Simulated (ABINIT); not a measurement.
Two runs on PtSe2 (P-3m1).

Symmetry: P-3m1, No. 164, trigonal system. Conventional cell: a = 3.717 Å, b = 3.717 Å, c = 5.820 Å, α = 90.00°, β = 90.00°, γ = 120.00°. Nearest to Pt lie 6 Se at 2.52 Å. Se has 3 Pt at 2.52 Å nearest. Farther neighbours and most contacts between anions are not listed.

```cif
data_structure
_symmetry_space_group_name_H-M 'P 1'
_symmetry_Int_Tables_number 1
_cell_length_a 3.7173
_cell_length_b 3.7173
_cell_length_c 5.8201
_cell_angle_alpha 90.000
_cell_angle_beta 90.000
_cell_angle_gamma 120.000
_cell_volume 69.65
loop_
_atom_site_label
_atom_site_type_symbol
_atom_site_fract_x
_atom_site_fract_y
_atom_site_fract_z
_atom_site_occupancy
Pt1 Pt 0.00000 0.00000 0.00000 1
Se2 Se 0.66667 0.33333 0.77461 1
Se3 Se 0.33333 0.66667 0.22539 1
```

The cell and positions are those that the Materials Project relaxed with its own functionals (PBE, PBE+U or r2SCAN), kept fixed. Spin-orbit coupling is left out unless a run names it.

The first (ABINIT, G0W0 on LDA, norm-conserving files, 3×3×2 mesh, 97 bands, screening to 68.6 eV, Godby-Needs plasmon pole) moved the gap on the mesh from 0.68 eV to 1.20 eV.

Question: What gap does the second give (ABINIT, G0W0 on LDA, norm-conserving files, 3×3×2 mesh, 135 bands, screening to 93.3 eV, Godby-Needs plasmon pole)?

1.24 eV, that is +0.04 eV from the first. More bands and a higher cutoff deepen the correlation part, unequally for the two edges.

A denser mesh or path gives a starting gap of 0.52 eV: the GW mesh misses a band edge, so its gaps are not the fundamental one.

The 3×3×2 mesh is coarse for this cell, which bears on the long-range parts of exchange and screening.

Wall times in the study that this comes from, which may hold more runs than are used here (ABINIT, LDA, PtSe2, 3 atoms, cutoff 48 Ha), all on 4 MPI ranks of Arm Neoverse V1, shared host:

| run | k-mesh | bands | screening cutoff | frequencies | wall time |
| --- | --- | --- | --- | --- | --- |
| SCF | 6×6×4 | – | – | – | 1.7 min |
| states at fixed density | 3×3×2 | 603 | – | – | 16 min |
| screening | 3×3×2 | 97 | 2.5 Ha | plasmon pole | 31 s |
| G0W0 self-energy | 3×3×2 | 97 | 2.5 Ha | plasmon pole | 8.1 s |
| screening | 3×3×2 | 135 | 3.4 Ha | plasmon pole | 49 s |
| G0W0 self-energy | 3×3×2 | 135 | 3.4 Ha | plasmon pole | 11 s |

Each time is that of one step. Some steps read the files of earlier runs, which need not all be listed here.

[Paths, hosts, dates, memory and timing lines, banners, echoed tables and standing remarks are left out of the program output.]

[Logs are printed without paths, hosts, clocks, repeated set-up lines and the standing remarks that a program may print on its own settings, such as how far it seeks lower states.]

[Runs of the session that timed out or met a known fault of the program may be left out.]

[Hosts, paths, dates, database ids (printed as entryN), source tags and the programs' standing remarks are cut or masked in the printed files.]

[G0W0 gaps are taken among the corrected bands and points alone; a level outside them can change the order at an edge.]

[Where the unnamed code stands beside ABINIT at settings called matched, ABINIT's density can come from a denser mesh and the files from another edition; pairs whose starting gaps differed by over 0.03 eV were left out, so agreement reads better than it is.]
